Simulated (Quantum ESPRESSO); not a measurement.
# SrO: band edges against volume, part 2 of 3

How do the gap and the masses of SrO follow its volume? The cell was relaxed beforehand at this level; its volume lies 3.5 % over that of the starting entry.

Quantum ESPRESSO 7.5; DFT PBE, scalar-relativistic, plane waves, SSSP efficiency pseudopotentials.

So far, gap (eV): step 4 (band edges, V/V0 = 1) 3.33; step 6 (cell volume -2.0 %) 3.32; step 8 (cell volume +2.0 %) 3.33.

The database entry behind the starting cell differs from later determinations by our own check (about 0.5 % short), so it need not match the best structure at ambient conditions.

## 10. Band edges, V/V0 = 0.96

File bands.in:

```
 &control
  verbosity = 'high'
    calculation='bands',
    prefix='x',
    outdir='./tmp',
    pseudo_dir='./pseudo',
 /
 &system
  nbnd = 16
    ibrav=0,
    nat=2,
    ntyp=2,
    ecutwfc=60.0,
    ecutrho=480.0,
    occupations='smearing',
    smearing='gaussian',
    degauss=0.001,
 /
 &electrons
  diago_full_acc = .true.
  diago_thr_init = 1.0d-9
    conv_thr=1.0d-10,
    mixing_beta=0.7,
    electron_maxstep=100,
 /
ATOMIC_SPECIES
 Sr     87.6200  Sr.upf
 O      15.9990  O.upf
CELL_PARAMETERS angstrom
     0.000000000    2.560870945    2.560870945
     2.560870945    0.000000000    2.560870945
     2.560870945    2.560870945    0.000000000
ATOMIC_POSITIONS crystal
 Sr     0.500000000   0.500000000   0.500000000
 O      0.000000000   0.000000000   0.000000000
K_POINTS crystal
 212
   0.000000000  0.500000000  0.500000000 1
   0.000000000  0.516303011  0.516303011 1
   0.016303011  0.500000000  0.516303011 1
   0.016303011  0.516303011  0.500000000 1
   0.011527969  0.511527969  0.523055939 1
  -0.011527969  0.511527969  0.500000000 1
   0.011527969  0.523055939  0.511527969 1
  -0.011527969  0.500000000  0.511527969 1
      [... 204 more points cut here ...]
```

Launch:

```bash
> OMP_NUM_THREADS=1 mpirun -n 4 pw.x -nk 4 -in bands.in > bands.out
```

The log of the run:

```text
[banner, memory and clock lines left out]
Program PWSCF v.7.5

     file O.upf: wavefunction(s)  2P renormalized

     Atomic positions and unit cell read from directory:
     ./tmp/x.save/

     Message from routine setup:
     using ibrav=0 with symmetry is DISCOURAGED, use correct ibrav instead

     G-vector sticks info

     bravais-lattice index     =            0
     lattice parameter (alat)  =       6.8439  a.u.
     unit-cell volume          =     226.6677 (a.u.)^3
     number of atoms/cell      =            2
     number of atomic types    =            2
[...]
k = 0.7302-0.0000 0.0000 (  1764 PWs)   bands (ev):

   -23.8909  -6.9182  -6.6419  -6.0846  -6.0846   7.8006   8.1249   8.1249
[...]
k = 0.7071 0.0231 0.0000 (  1768 PWs)   bands (ev):

[...]
k = 0.7071 0.0000 0.0231 (  1768 PWs)   bands (ev):

[...]
[... levels at further points cut ...]
          k = 0.7337-0.0266-0.0266 (  1764 PWs)   bands (ev):

   -23.8910  -6.9604  -6.6344  -6.0816  -6.0445   7.7957   8.0964   8.1102
    11.5504  16.1509  18.4123  18.5229  19.4007  19.6538  22.1092  24.7639

     XML data file, pseudopotentials, collected wavefunctions
```

Wall time 14 s (4 MPI ranks of Intel Xeon Platinum 8488C (Sapphire Rapids), shared host); peak memory 0.25 GiB.

Principal masses from central differences at 0.008 and 0.03 1/Å; none where several bands meet, where no mass tensor could be fitted or where the gap at the point is too small for a parabola; 0.04 and 0.08 1/Å away from Γ, extrapolated to zero step, since the plane-wave count jumps with k. Band extrema:

```
      band  point  k1   k2   k3  valleys in the zone  degeneracy  E - E_VBM (eV)  direct gap there (eV)  m1 (m_e)  m2 (m_e)  m3 (m_e)  DOS mass of one valley (m_e)  conductivity mass (m_e)  non-parabolicity (1/eV)
conduction      X   0  0.5  0.5                    3           1           3.308                  3.377     0.396     0.396      1.22                         0.576                    0.511                        -
conduction      Γ   0    0    0                    1           1           4.094                  4.094      0.34      0.34      0.34                          0.34                     0.34                        -
   valence      Γ   0    0    0                    1           3               0                  4.094         -         -         -                             -                        -                        -
   valence      X   0  0.5  0.5                    3           2         -0.0691                  3.377         -         -         -                             -                        -                        -
```

The gap is 3.308 eV, -18 meV against the first member of the series.

## 11. Cell, V/V0 = 1.04

The cell differs from the one that the last finished run ended in (a 3.622 → 3.720 Å, b 3.622 → 3.720 Å, c 3.622 → 3.720 Å).

File scf.in:

```
 &control
    calculation='scf',
    prefix='x',
    outdir='./tmp',
    pseudo_dir='./pseudo',
    tprnfor=.true.,
    tstress=.true.,
 /
 &system
    ibrav=0,
    nat=2,
    ntyp=2,
    ecutwfc=60.0,
    ecutrho=480.0,
    occupations='smearing',
    smearing='gaussian',
    degauss=0.001,
 /
 &electrons
    conv_thr=1.0d-10,
    mixing_beta=0.7,
    electron_maxstep=100,
 /
ATOMIC_SPECIES
 Sr     87.6200  Sr.upf
 O      15.9990  O.upf
CELL_PARAMETERS angstrom
     0.000000000    2.630116959    2.630116959
     2.630116959    0.000000000    2.630116959
     2.630116959    2.630116959    0.000000000
ATOMIC_POSITIONS crystal
 Sr     0.500000000   0.500000000   0.500000000
 O      0.000000000   0.000000000   0.000000000
K_POINTS automatic
 6 6 6 0 0 0
```

Launch:

```bash
> OMP_NUM_THREADS=1 mpirun -n 4 pw.x -nk 4 -in scf.in > scf.out
```

The log of the run:

```text
[banner, memory and clock lines left out]
Program PWSCF v.7.5

     file O.upf: wavefunction(s)  2P renormalized
     Message from routine setup:
     using ibrav=0 with symmetry is DISCOURAGED, use correct ibrav instead

     G-vector sticks info

     bravais-lattice index     =            0
     lattice parameter (alat)  =       7.0289  a.u.
     unit-cell volume          =     245.5567 (a.u.)^3
     number of atoms/cell      =            2
[...]
Computing stress (Cartesian axis) and pressure

     negative rho (up, down):  6.604E-02 0.000E+00
          total   stress  (Ry/bohr**3)                   (kbar)     P=      -30.68
  -0.00020857   0.00000000   0.00000000          -30.68        0.00        0.00
   0.00000000  -0.00020857   0.00000000            0.00      -30.68        0.00
   0.00000000   0.00000000  -0.00020857            0.00        0.00      -30.68

     XML data file, charge density, pseudopotentials, collected wavefunctions
[key lines of the parts left out:]
!    total energy              =    -112.06814160 Ry
the Fermi energy is     9.8379 ev
convergence has been achieved in  23 iterations
```

Wall time 9.7 s (4 MPI ranks); peak memory 0.25 GiB.

The pressure is -3.07 GPa.

The run ends at a pressure of -3.07 GPa.

## 12. Band edges, V/V0 = 1.04

File bands.in:

```
 &control
  verbosity = 'high'
    calculation='bands',
    prefix='x',
    outdir='./tmp',
    pseudo_dir='./pseudo',
 /
 &system
  nbnd = 16
    ibrav=0,
    nat=2,
    ntyp=2,
    ecutwfc=60.0,
    ecutrho=480.0,
    occupations='smearing',
    smearing='gaussian',
    degauss=0.001,
 /
 &electrons
  diago_full_acc = .true.
  diago_thr_init = 1.0d-9
    conv_thr=1.0d-10,
    mixing_beta=0.7,
    electron_maxstep=100,
 /
ATOMIC_SPECIES
 Sr     87.6200  Sr.upf
 O      15.9990  O.upf
CELL_PARAMETERS angstrom
     0.000000000    2.630116959    2.630116959
     2.630116959    0.000000000    2.630116959
     2.630116959    2.630116959    0.000000000
ATOMIC_POSITIONS crystal
 Sr     0.500000000   0.500000000   0.500000000
 O      0.000000000   0.000000000   0.000000000
K_POINTS crystal
 212
   0.000000000  0.500000000  0.500000000 1
   0.000000000  0.516743845  0.516743845 1
   0.016743845  0.500000000  0.516743845 1
   0.016743845  0.516743845  0.500000000 1
   0.011839686  0.511839686  0.523679372 1
  -0.011839686  0.511839686  0.500000000 1
   0.011839686  0.523679372  0.511839686 1
  -0.011839686  0.500000000  0.511839686 1
      [... 204 more points cut here ...]
```

Launch:

```bash
> OMP_NUM_THREADS=1 mpirun -n 4 pw.x -nk 4 -in bands.in > bands.out
```

The log of the run:

```text
[banner, memory and clock lines left out]
Program PWSCF v.7.5

     file O.upf: wavefunction(s)  2P renormalized

     Atomic positions and unit cell read from directory:
     ./tmp/x.save/

     Message from routine setup:
     using ibrav=0 with symmetry is DISCOURAGED, use correct ibrav instead

     G-vector sticks info

     bravais-lattice index     =            0
     lattice parameter (alat)  =       7.0289  a.u.
     unit-cell volume          =     245.5567 (a.u.)^3
     number of atoms/cell      =            2
     number of atomic types    =            2
[...]
k = 0.7308 0.0000-0.0000 (  1952 PWs)   bands (ev):

   -25.1043  -7.7623  -7.5379  -7.2308  -7.2308   6.8126   7.2141   7.2141
[...]
k = 0.7071 0.0237-0.0000 (  1948 PWs)   bands (ev):

[...]
k = 0.7071 0.0000 0.0237 (  1948 PWs)   bands (ev):

[...]
[... levels at further points cut ...]
          k = 0.7344-0.0273-0.0273 (  1941 PWs)   bands (ev):

   -25.1043  -7.7879  -7.5697  -7.2285  -7.1690   6.8089   7.1872   7.2014
    10.7154  14.6874  16.8863  17.1265  17.8930  18.1137  20.1902  22.8880

     XML data file, pseudopotentials, collected wavefunctions
```

The job ended after 13 s (4 MPI ranks; peak memory 0.25 GiB).

Principal masses from central differences at 0.008 and 0.03 1/Å; none where several bands meet, where no mass tensor could be fitted or where the gap at the point is too small for a parabola; 0.04 and 0.08 1/Å away from Γ, extrapolated to zero step, since the plane-wave count jumps with k. Band extrema:

| band | point | k1 | k2 | k3 | valleys in the zone | degeneracy | E - E_VBM (eV) | direct gap there (eV) | m1 (m_e) | m2 (m_e) | m3 (m_e) | DOS mass of one valley (m_e) | conductivity mass (m_e) | non-parabolicity (1/eV) |
| --- | --- | --- | --- | --- | --- | --- | --- | --- | --- | --- | --- | --- | --- | --- |
| conduction | X | 0 | 0.5 | 0.5 | 3 | 1 | 3.335 | 3.455 | 0.417 | 0.417 | 1.23 | 0.598 | 0.535 | - |
| conduction | Γ | 0 | 0 | 0 | 1 | 1 | 3.534 | 3.534 | 0.332 | 0.332 | 0.332 | 0.332 | 0.332 | - |
| valence | Γ | 0 | 0 | 0 | 1 | 3 | 0 | 3.534 | - | - | - | - | - | - |
| valence | X | 0 | 0.5 | 0.5 | 3 | 2 | -0.1201 | 3.455 | - | - | - | - | - | - |

The gap is 3.335 eV, +10 meV against the first member of the series.

## 13. Cell, V/V0 = 0.94

The cell differs from the one that the last finished run ended in (a 3.720 → 3.596 Å, b 3.720 → 3.596 Å, c 3.720 → 3.596 Å).

Changes to scf.in since step 11:

```diff
@@ -27,5 +27,5 @@
 CELL_PARAMETERS angstrom
-     0.000000000    2.630116959    2.630116959
-     2.630116959    0.000000000    2.630116959
-     2.630116959    2.630116959    0.000000000
+     0.000000000    2.542962171    2.542962171
+     2.542962171    0.000000000    2.542962171
+     2.542962171    2.542962171    0.000000000
 ATOMIC_POSITIONS crystal
```

Launch:

```bash
> OMP_NUM_THREADS=1 mpirun -n 4 pw.x -nk 4 -in scf.in > scf.out
```

The log of the run:

```text
[banner, memory and clock lines left out]
Program PWSCF v.7.5

     file O.upf: wavefunction(s)  2P renormalized
     Message from routine setup:
     using ibrav=0 with symmetry is DISCOURAGED, use correct ibrav instead

     G-vector sticks info

     bravais-lattice index     =            0
     lattice parameter (alat)  =       6.7960  a.u.
     unit-cell volume          =     221.9455 (a.u.)^3
     number of atoms/cell      =            2
[...]
Computing stress (Cartesian axis) and pressure

     negative rho (up, down):  6.611E-02 0.000E+00
          total   stress  (Ry/bohr**3)                   (kbar)     P=       60.34
   0.00041020   0.00000000   0.00000000           60.34        0.00        0.00
   0.00000000   0.00041020   0.00000000            0.00       60.34        0.00
   0.00000000   0.00000000   0.00041020            0.00        0.00       60.34

     XML data file, charge density, pseudopotentials, collected wavefunctions
[key lines of the parts left out:]
!    total energy              =    -112.06614404 Ry
the Fermi energy is     8.9495 ev
convergence has been achieved in  19 iterations
```

It took 6.8 s on 4 MPI ranks; peak memory 0.26 GiB.

The pressure is 6.03 GPa.

The run ends at a pressure of 6.03 GPa.

## 14. Band edges, V/V0 = 0.94

File bands.in:

```
 &control
  verbosity = 'high'
    calculation='bands',
    prefix='x',
    outdir='./tmp',
    pseudo_dir='./pseudo',
 /
 &system
  nbnd = 16
    ibrav=0,
    nat=2,
    ntyp=2,
    ecutwfc=60.0,
    ecutrho=480.0,
    occupations='smearing',
    smearing='gaussian',
    degauss=0.001,
 /
 &electrons
  diago_full_acc = .true.
  diago_thr_init = 1.0d-9
    conv_thr=1.0d-10,
    mixing_beta=0.7,
    electron_maxstep=100,
 /
ATOMIC_SPECIES
 Sr     87.6200  Sr.upf
 O      15.9990  O.upf
CELL_PARAMETERS angstrom
     0.000000000    2.542962171    2.542962171
     2.542962171    0.000000000    2.542962171
     2.542962171    2.542962171    0.000000000
ATOMIC_POSITIONS crystal
 Sr     0.500000000   0.500000000   0.500000000
 O      0.000000000   0.000000000   0.000000000
K_POINTS crystal
 212
   0.000000000  0.500000000  0.500000000 1
   0.000000000  0.516189000  0.516189000 1
   0.016189000  0.500000000  0.516189000 1
   0.016189000  0.516189000  0.500000000 1
   0.011447352  0.511447352  0.522894703 1
  -0.011447352  0.511447352  0.500000000 1
   0.011447352  0.522894703  0.511447352 1
  -0.011447352  0.500000000  0.511447352 1
      [... 204 more points cut here ...]
```

Launch:

```bash
> OMP_NUM_THREADS=1 mpirun -n 4 pw.x -nk 4 -in bands.in > bands.out
```

The log of the run:

```text
[banner, memory and clock lines left out]
Program PWSCF v.7.5

     file O.upf: wavefunction(s)  2P renormalized

     Atomic positions and unit cell read from directory:
     ./tmp/x.save/

     Message from routine setup:
     using ibrav=0 with symmetry is DISCOURAGED, use correct ibrav instead

     G-vector sticks info

     bravais-lattice index     =            0
     lattice parameter (alat)  =       6.7960  a.u.
     unit-cell volume          =     221.9455 (a.u.)^3
     number of atoms/cell      =            2
     number of atomic types    =            2
[...]
k = 0.7300-0.0000 0.0000 (  1732 PWs)   bands (ev):

   -23.5607  -6.7072  -6.3825  -5.7746  -5.7746   8.0806   8.3803   8.3803
[...]
k = 0.7071 0.0229-0.0000 (  1728 PWs)   bands (ev):

[...]
k = 0.7071-0.0000 0.0229 (  1728 PWs)   bands (ev):

[...]
[... levels at further points cut ...]
          k = 0.7335-0.0264-0.0264 (  1736 PWs)   bands (ev):

   -23.5609  -6.7488  -6.3727  -5.7715  -5.7369   8.0753   8.3513   8.3651
    11.7779  16.5561  18.8320  18.9049  19.8140  20.0767  22.6385  25.2749

     XML data file, pseudopotentials, collected wavefunctions
```

It took 15 s on 4 MPI ranks; peak memory 0.26 GiB; 57 s of CPU time.

Principal masses from central differences at 0.008 and 0.03 1/Å; none where several bands meet, where no mass tensor could be fitted or where the gap at the point is too small for a parabola; 0.04 and 0.08 1/Å away from Γ, extrapolated to zero step, since the plane-wave count jumps with k. Band extrema:

```
      band  point  k1   k2   k3  valleys in the zone  degeneracy  E - E_VBM (eV)  direct gap there (eV)  m1 (m_e)  m2 (m_e)  m3 (m_e)  DOS mass of one valley (m_e)  conductivity mass (m_e)  non-parabolicity (1/eV)
conduction      X   0  0.5  0.5                    3           1           3.296                  3.349     0.391     0.391      1.22                         0.571                    0.505                        -
conduction      Γ   0    0    0                    1           1           4.251                  4.251     0.342     0.342     0.342                         0.342                    0.342                        -
   valence      Γ   0    0    0                    1           3               0                  4.251         -         -         -                             -                        -                        -
   valence      X   0  0.5  0.5                    3           2         -0.0527                  3.349         -         -         -                             -                        -                        -
```

The gap is 3.296 eV, -30 meV against the first member of the series.

## 15. Cell, V/V0 = 1.06

The cell differs from the one that the last finished run ended in (a 3.596 → 3.743 Å, b 3.596 → 3.743 Å, c 3.596 → 3.743 Å).

Changes to scf.in since step 13:

```diff
@@ -27,5 +27,5 @@
 CELL_PARAMETERS angstrom
-     0.000000000    2.542962171    2.542962171
-     2.542962171    0.000000000    2.542962171
-     2.542962171    2.542962171    0.000000000
+     0.000000000    2.646869748    2.646869748
+     2.646869748    0.000000000    2.646869748
+     2.646869748    2.646869748    0.000000000
 ATOMIC_POSITIONS crystal
```

Launch:

```bash
> OMP_NUM_THREADS=1 mpirun -n 4 pw.x -nk 4 -in scf.in > scf.out
```

The log of the run:

```text
[banner, memory and clock lines left out]
Program PWSCF v.7.5

     file O.upf: wavefunction(s)  2P renormalized
     Message from routine setup:
     using ibrav=0 with symmetry is DISCOURAGED, use correct ibrav instead

     G-vector sticks info

     bravais-lattice index     =            0
     lattice parameter (alat)  =       7.0737  a.u.
     unit-cell volume          =     250.2789 (a.u.)^3
     number of atoms/cell      =            2
[...]
Computing stress (Cartesian axis) and pressure

     negative rho (up, down):  6.613E-02 0.000E+00
          total   stress  (Ry/bohr**3)                   (kbar)     P=      -43.65
  -0.00029671   0.00000000   0.00000000          -43.65        0.00        0.00
   0.00000000  -0.00029671   0.00000000            0.00      -43.65        0.00
   0.00000000  -0.00000000  -0.00029671            0.00       -0.00      -43.65

     XML data file, charge density, pseudopotentials, collected wavefunctions
[key lines of the parts left out:]
!    total energy              =    -112.06699920 Ry
the Fermi energy is     9.5059 ev
convergence has been achieved in  23 iterations
```

It took 9.1 s on 4 MPI ranks; peak memory 0.26 GiB.

The pressure is -4.37 GPa.

The run ends at a pressure of -4.37 GPa.

## 16. Band edges, V/V0 = 1.06

File bands.in:

```
 &control
  verbosity = 'high'
    calculation='bands',
    prefix='x',
    outdir='./tmp',
    pseudo_dir='./pseudo',
 /
 &system
  nbnd = 16
    ibrav=0,
    nat=2,
    ntyp=2,
    ecutwfc=60.0,
    ecutrho=480.0,
    occupations='smearing',
    smearing='gaussian',
    degauss=0.001,
 /
 &electrons
  diago_full_acc = .true.
  diago_thr_init = 1.0d-9
    conv_thr=1.0d-10,
    mixing_beta=0.7,
    electron_maxstep=100,
 /
ATOMIC_SPECIES
 Sr     87.6200  Sr.upf
 O      15.9990  O.upf
CELL_PARAMETERS angstrom
     0.000000000    2.646869748    2.646869748
     2.646869748    0.000000000    2.646869748
     2.646869748    2.646869748    0.000000000
ATOMIC_POSITIONS crystal
 Sr     0.500000000   0.500000000   0.500000000
 O      0.000000000   0.000000000   0.000000000
K_POINTS crystal
 212
   0.000000000  0.500000000  0.500000000 1
   0.000000000  0.516850496  0.516850496 1
   0.016850496  0.500000000  0.516850496 1
   0.016850496  0.516850496  0.500000000 1
   0.011915100  0.511915100  0.523830200 1
  -0.011915100  0.511915100  0.500000000 1
   0.011915100  0.523830200  0.511915100 1
  -0.011915100  0.500000000  0.511915100 1
      [... 204 more points cut here ...]
```

Launch:

```bash
> OMP_NUM_THREADS=1 mpirun -n 4 pw.x -nk 4 -in bands.in > bands.out
```

The log of the run:

```text
[banner, memory and clock lines left out]
Program PWSCF v.7.5

     file O.upf: wavefunction(s)  2P renormalized

     Atomic positions and unit cell read from directory:
     ./tmp/x.save/

     Message from routine setup:
     using ibrav=0 with symmetry is DISCOURAGED, use correct ibrav instead

     G-vector sticks info

     bravais-lattice index     =            0
     lattice parameter (alat)  =       7.0737  a.u.
     unit-cell volume          =     250.2789 (a.u.)^3
     number of atoms/cell      =            2
     number of atomic types    =            2
[...]
k = 0.7309-0.0000 0.0000 (  1964 PWs)   bands (ev):

   -25.3834  -7.9820  -7.7210  -7.4961  -7.4961   6.5941   7.0107   7.0107
[...]
k = 0.7071 0.0238 0.0000 (  1964 PWs)   bands (ev):

[...]
k = 0.7071 0.0000 0.0238 (  1964 PWs)   bands (ev):

[...]
[... levels at further points cut ...]
          k = 0.7346-0.0275-0.0275 (  1973 PWs)   bands (ev):

   -25.3835  -8.0003  -7.7727  -7.4938  -7.4220   6.5907   6.9840   6.9983
    10.5235  14.3562  16.5388  16.8068  17.5485  17.7624  19.7545  22.4588

     XML data file, pseudopotentials, collected wavefunctions
```

Wall time 16 s (4 MPI ranks); peak memory 0.26 GiB.

Principal masses from central differences at 0.008 and 0.03 1/Å; none where several bands meet, where no mass tensor could be fitted or where the gap at the point is too small for a parabola; 0.04 and 0.08 1/Å away from Γ, extrapolated to zero step, since the plane-wave count jumps with k. Band extrema:

```
      band  point  k1   k2   k3  valleys in the zone  degeneracy  E - E_VBM (eV)  direct gap there (eV)  m1 (m_e)  m2 (m_e)  m3 (m_e)  DOS mass of one valley (m_e)  conductivity mass (m_e)  non-parabolicity (1/eV)
conduction      X   0  0.5  0.5                    3           1           3.338                  3.467     0.422     0.422      1.24                         0.604                    0.541                        -
conduction      Γ   0    0    0                    1           1           3.409                  3.409     0.328     0.328     0.328                         0.328                    0.328                        -
   valence      Γ   0    0    0                    1           3               0                  3.409         -         -         -                             -                        -                        -
   valence      X   0  0.5  0.5                    3           2         -0.1295                  3.467         -         -         -                             -                        -                        -
```

The gap is 3.338 eV, +12 meV against the first member of the series.

(Continued in part 3 of 3.)

[Launcher and loader lines and one remark on files are left out of these logs.]

[Logs are printed without paths, hosts, clocks, repeated set-up lines and the standing remarks that a program may print on its own settings, such as how far it seeks lower states.]

[Hosts, paths, dates, database ids (printed as entryN), source tags and the programs' standing remarks are cut or masked in the printed files.]
